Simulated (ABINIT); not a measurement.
# A GW chain in ABINIT: NbAgO3 (Pm-3m)

Wanted: ground state, empty states, screening and self-energy for NbAgO3 (Pm-3m).

Program: ABINIT 10.8.3. Level of theory: PBEsol and many-body steps on it, plane waves. Results are calculated unless marked as measured.

### 1. The starting structure

Symmetry: Pm-3m, No. 221, cubic system. Conventional cell: a = 4.024 Å, b = 4.024 Å, c = 4.024 Å, α = 90.00°, β = 90.00°, γ = 90.00°. Nearest to Nb lie 6 O at 2.01 Å. Nearest to Ag lie 12 O at 2.85 Å. Nearest to O lie 2 Nb at 2.01 Å. Farther neighbours and most contacts between anions are not listed.

The cell and positions are those that the Materials Project relaxed with its own functionals (PBE, PBE+U or r2SCAN), kept fixed.

### 2. Ground state

This step: ABINIT 10.8.3; DFT, PBEsol with spin-orbit coupling, plane waves, norm-conserving pseudopotentials.

The ground-state density comes first.

run.abi reads:

```
acell 3*1.0 Angstrom
rprim 
  4.023986000000 0.000000000000 0.000000000000
  0.000000000000 4.023986000000 0.000000000000
  0.000000000000 0.000000000000 4.023986000000
ntypat 3
znucl 41 47 8
natom 5
typat 1 2 3 3 3
xred 
  0.000000000000 0.000000000000 0.000000000000
  0.500000000000 0.500000000000 0.500000000000
  0.500000000000 0.000000000000 0.000000000000
  0.000000000000 0.500000000000 0.000000000000
  0.000000000000 0.000000000000 0.500000000000
pp_dirpath "pseudos"
pseudos "Nb.upf, Ag.upf, O.upf"
ecut 37
nspinor 2
ngkpt 4 4 4
nshiftk 1
shiftk 0 0 0
kptopt 1
chksymbreak 0
nband 62
occopt 1
tolvrs 1e-10
nstep 60
prtwf 0
optforces 0
optstress 0
indata_prefix "in"
outdata_prefix "out"
tmpdata_prefix "tmp"
```

The run is started by

```console
OMP_NUM_THREADS=1 mpirun -n 4 abinit run.abi > log
```

Numbers of over 12 decimals in the logs are rounded to 6 here.

The log of the run:

```text
.Version 10.8.3 of ABINIT. v10.8.2 released Aug 2026.

 Symmetries : space group Pm -3 m (#221); Bravais cP (primitive cubic)
================================================================================
 Values of the parameters that define the memory need of the present run
     intxc =       0    ionmov =       0      iscf =       7    lmnmax =      16
     lnmax =      16     mgfft =      45  mpssoang =       5    mqgrid =    3001
     natom =       5  nloc_mem =       1    nspden =       1   nspinor =       2
    nsppol =       1      nsym =      48    n1xccc =    2501    ntypat =       3
    occopt =       1   xclevel =       2
-    mband =          62        mffmem =           1         mkmem =           3
       mpw =        4748          nfft =       91125          nkpt =          10
================================================================================
  Rough estimation (10% accuracy) of disk space for files :
================================================================================

--------------------------------------------------------------------------------
------------- Echo of variables that govern the present computation ------------
--------------------------------------------------------------------------------
 -outvars: echo values of preprocessed input variables --------
            acell      1.8897261259E+00  1.8897261259E+00  1.8897261259E+00 Bohr

      chksymbreak           0
             ecut      3.70000000E+01 Hartree
-          fftalg         312

              ixc     -116133
              kpt      0.00000000E+00  0.00000000E+00  0.00000000E+00
                       2.50000000E-01  0.00000000E+00  0.00000000E+00
                       5.00000000E-01  0.00000000E+00  0.00000000E+00
                       2.50000000E-01  2.50000000E-01  0.00000000E+00
                       5.00000000E-01  2.50000000E-01  0.00000000E+00
                       5.00000000E-01  5.00000000E-01  0.00000000E+00
                       2.50000000E-01  2.50000000E-01  2.50000000E-01
                       5.00000000E-01  2.50000000E-01  2.50000000E-01
                       5.00000000E-01  5.00000000E-01  2.50000000E-01
                       5.00000000E-01  5.00000000E-01  5.00000000E-01
         kptrlatt        4    0    0      0    4    0      0    0    4
          kptrlen      3.04169259E+01
P           mkmem           3
            natom           5
            nband          62
            ngfft          45      45      45
             nkpt          10
          nspinor           2
            nstep          60
             nsym          48
           ntypat           3
              occ      1.000000  1.000000  1.000000  1.000000  1.000000  1.000000
                       1.000000  1.000000  1.000000  1.000000  1.000000  1.000000
                       1.000000  1.000000  1.000000  1.000000  1.000000  1.000000
                       1.000000  1.000000  1.000000  1.000000  1.000000  1.000000
                       1.000000  1.000000  1.000000  1.000000  1.000000  1.000000
                       1.000000  1.000000  1.000000  1.000000  1.000000  1.000000
                       1.000000  1.000000  1.000000  1.000000  1.000000  1.000000
                       1.000000  1.000000  1.000000  1.000000  1.000000  1.000000
                       1.000000  1.000000  0.000000  0.000000  0.000000  0.000000
                       0.000000  0.000000  0.000000  0.000000  0.000000  0.000000
                       0.000000  0.000000
        optforces           0
        optstress           0
            prtwf           0
            rprim      4.0239860000E+00  0.0000000000E+00  0.0000000000E+00
                       0.0000000000E+00  4.0239860000E+00  0.0000000000E+00
[...]
spgroup         221

           tolvrs      1.00000000E-10

             xred      0.0000000000E+00  0.0000000000E+00  0.0000000000E+00
[...]
znucl       41.00000   47.00000    8.00000

================================================================================

 chkinp: Checking input parameters for consistency.

================================================================================
== DATASET  1 ==================================================================
-   mpi_nproc: 4, omp_nthreads: 1 (-1 if OMP is not activated)

--- !DatasetInfo
iteration_state: {dtset: 1, }
dimensions: {natom: 5, nkpt: 10, mband: 62, nsppol: 1, nspinor: 2, nspden: 1, mpw: 4748, }
cutoff_energies: {ecut:  37.0, pawecutdg:  -1.0, }
electrons: {nelect:   5.00000000E+01, charge:   0.00000000E+00, occopt:   1.00000000E+00, tsmear:   1.00000000E-02, }

 Real(R)+Recip(G) space primitive vectors, cartesian coordinates (Bohr,Bohr^-1):
 R(1)=  7.6042315  0.0000000  0.0000000  G(1)=  0.1315057  0.0000000  0.0000000
 R(2)=  0.0000000  7.6042315  0.0000000  G(2)=  0.0000000  0.1315057  0.0000000
 R(3)=  0.0000000  0.0000000  7.6042315  G(3)=  0.0000000  0.0000000  0.1315057
 Unit cell volume ucvol=  4.3970964E+02 bohr^3
 Angles (23,13,12)=  9.00000000E+01  9.00000000E+01  9.00000000E+01 degrees

 getcut: wavevector=  0.0000  0.0000  0.0000  ngfft=  45  45  45
         ecut(hartree)=     37.000   => boxcut(ratio)=   2.11316

--- Pseudopotential description ------------------------------------------------
- Nb Generated using ONCVPSP code by D. R. Hamann
[...]
spin-orbit 2    0.045122    0.011531   -0.000518
 pspatm: atomic psp has been read  and splines computed

- O Generated using ONCVPSP code by D. R. Hamann
-  8.00000   6.00000  180509                  znucl, zion, pspdat
12 -116133 2 -1 936                           pspcod,pspxc,lmax,lloc,mmax
     nproj     2     2     2     0
     spin-orbit psp
        nprojso     2     2     0
  pspatm : epsatm=    6.23093634
         --- l  ekb(1:nproj) -->
[...]
spin-orbit 1    0.006525    0.002082
  spin-orbit 2   -0.000426    0.000283
 pspatm: atomic psp has been read  and splines computed

   3.10150500E+03                                ecore*ucvol(ha*bohr**3)
--------------------------------------------------------------------------------

_setup2: Arith. and geom. avg. npw (full set) are    4729.047    4729.021

================================================================================

--- !BeginCycle
iteration_state: {dtset: 1, }
solver: {iscf: 7, nstep: 60, nline: 4, wfoptalg: 0, }
tolerances: {tolvrs: 1.00E-10, }

     iter   Etot(hartree)      deltaE(h)  residm     vres2
 ETOT  1  -265.67354835599    -2.657E+02 1.633E-01 2.720E+03
 ETOT  2  -262.98882470836     2.685E+00 1.024E-01 1.153E+04
 ETOT  3  -266.56724002170    -3.578E+00 2.323E-02 5.532E+02
 ETOT  4  -266.63086994244    -6.363E-02 1.094E-02 2.520E+02
 ETOT  5  -266.64179552548    -1.093E-02 1.995E-03 1.731E+02
 ETOT  6  -266.67357964312    -3.178E-02 1.289E-02 8.951E+00
 ETOT  7  -266.67596757878    -2.388E-03 5.633E-03 3.755E-02
 ETOT  8  -266.67593861541     2.896E-05 1.775E-03 1.807E-01
 ETOT  9  -266.67597219569    -3.358E-05 1.398E-03 4.152E-03
 ETOT 10  -266.67597276352    -5.678E-07 5.010E-04 8.934E-05
 ETOT 11  -266.67597279011    -2.659E-08 1.013E-03 3.681E-06
 ETOT 12  -266.67597279076    -6.505E-10 7.497E-04 1.508E-07
 ETOT 13  -266.67597279078    -2.382E-11 1.359E-03 6.438E-10
 ETOT 14  -266.67597279078    -3.070E-12 6.734E-04 4.722E-12

 At SCF step   14       vres2   =  4.72E-12 < tolvrs=  1.00E-10 =>converged.

--- !ResultsGS
iteration_state: {dtset: 1, }
comment   : Summary of ground state results
lattice_vectors:
- [  7.6042315,   0.0000000,   0.0000000, ]
- [  0.0000000,   7.6042315,   0.0000000, ]
- [  0.0000000,   0.0000000,   7.6042315, ]
lattice_lengths: [   7.60423,    7.60423,    7.60423, ]
lattice_angles: [ 90.000,  90.000,  90.000, ] # degrees, (23, 13, 12)
lattice_volume:   4.3970964E+02
convergence: {deltae: -3.070E-12, res2:  4.722E-12, residm:  6.734E-04, diffor:  0.000E+00, }
etotal    :  -2.66675973E+02
entropy   :   0.00000000E+00
fermie    :   2.24260466E-01
cartesian_stress_tensor: null
pressure_GPa: null
xred      :
- [  0.0000E+00,   0.0000E+00,   0.0000E+00, Nb]
- [  5.0000E-01,   5.0000E-01,   5.0000E-01, Ag]
- [  5.0000E-01,   0.0000E+00,   0.0000E+00,  O]
- [  0.0000E+00,   5.0000E-01,   0.0000E+00,  O]
- [  0.0000E+00,   0.0000E+00,   5.0000E-01,  O]
cartesian_forces: null
force_length_stats: {min: null, max: null, mean: null, }

 Integrated electronic density in atomic spheres:
 ------------------------------------------------
 Atom  Sphere_radius  Integrated_density
[...]
================================================================================

 ----iterations are completed or convergence reached----

 Mean square residual over all n,k,spin=   27.216E-07; max=  67.339E-05
 reduced coordinates (array xred) for    5 atoms
       0.000000000000      0.000000000000      0.000000000000
       0.500000000000      0.500000000000      0.500000000000
       0.500000000000      0.000000000000      0.000000000000
       0.000000000000      0.500000000000      0.000000000000
       0.000000000000      0.000000000000      0.500000000000
 rms dE/dt=  0.0000E+00; max dE/dt=  0.0000E+00; dE/dt below (all hartree)
    1       0.000000000000      0.000000000000      0.000000000000
    2       0.000000000000      0.000000000000      0.000000000000
    3       0.000000000000      0.000000000000      0.000000000000
    4       0.000000000000      0.000000000000      0.000000000000
    5       0.000000000000      0.000000000000      0.000000000000

 cartesian coordinates (angstrom) at end:
    1      0.000000     0.000000     0.000000
    2      2.011993     2.011993     2.011993
    3      2.011993     0.000000     0.000000
    4      0.000000     2.011993     0.000000
    5      0.000000     0.000000     2.011993
 length scales=  1.889726125908  1.889726125908  1.889726125908 bohr
              =  1.000000000000  1.000000000000  1.000000000000 angstroms
 prteigrs : about to open file out_EIG
 Fermi (or HOMO) energy (hartree) =   0.22426   Average Vxc (hartree)=  -0.43012
 Eigenvalues (hartree) for nkpt=  10  k points:
 kpt#   1, nband= 62, wtk=  0.01563, kpt=  0.0000  0.0000  0.0000 (reduced coord)
  -3.04358   -3.04358   -1.83471   -1.83471   -1.80355   -1.80355   -1.64711   -1.64711
  -1.64711   -1.64711   -0.97831   -0.97831   -0.90081   -0.90081   -0.90081   -0.90081
  -0.41616   -0.41616   -0.39574   -0.39574   -0.39574   -0.39574    0.11267    0.11267
   0.11991    0.11991    0.11991    0.11991    0.15198    0.15198    0.15198    0.15198
   0.17114    0.17114    0.17114    0.17114    0.17278    0.17278    0.17452    0.17452
   0.17452    0.17452    0.17513    0.17513    0.18108    0.18108    0.18485    0.18485
   0.18485    0.18485    0.27574    0.27574    0.27574    0.27574    0.28083    0.28083
   0.28229    0.28229    0.40475    0.40475    0.40475    0.40475
 prteigrs : prtvol=0 or 1, do not print more k-points.

--- !EnergyTerms
iteration_state     : {dtset: 1, }
comment             : Components of total free energy in Hartree
kinetic             :  1.03835024510688E+02
hartree             :  6.19849074457414E+01
xc                  : -4.82199740989491E+01
Ewald energy        : -1.82498249002306E+02
psp_core            :  7.05352972191477E+00
local_psp           : -2.06830256552470E+02
non_local_psp       : -2.00095481540442E+00
total_energy        : -2.66675972790785E+02
total_energy_eV     : -7.25662289813277E+03
band_energy         : -2.39620566511682E+01

== END DATASET(S) ==============================================================
================================================================================

 -outvars: echo values of variables after computation  --------
           etotal     -2.6667597279E+02
            nband          62
             nkpt          10
          spgroup         221
 [... the other variables as echoed above ...]

 Calculation completed.
```

It took 2.9 min on 4 MPI ranks of Arm Neoverse V1, shared host; peak memory 0.44 GiB.

Numbers from this step:

```
total energy               : -7256.6229 eV
gap                        : 1.296 eV
k of the valence top       : 0.5, 0.5, 0
k of the conduction bottom : 0.5, 0, 0
least direct gap           : 1.405 eV
```

The gap is indirect, with the least direct gap 0.11 eV higher.

[end of part 1 of 3]

[Paths, hosts, dates, memory and timing lines, banners, echoed tables and standing remarks are left out of the program output.]

[Logs are printed without paths, hosts, clocks, repeated set-up lines and the standing remarks that a program may print on its own settings, such as how far it seeks lower states.]

[Runs of the session that timed out or met a known fault of the program may be left out.]

[Hosts, paths, dates, database ids (printed as entryN), source tags and the programs' standing remarks are cut or masked in the printed files.]

[G0W0 gaps are taken among the corrected bands and points alone; a level outside them can change the order at an edge.]

[Where the unnamed code stands beside ABINIT at settings called matched, ABINIT's density can come from a denser mesh and the files from another edition; pairs whose starting gaps differed by over 0.03 eV were left out, so agreement reads better than it is.]
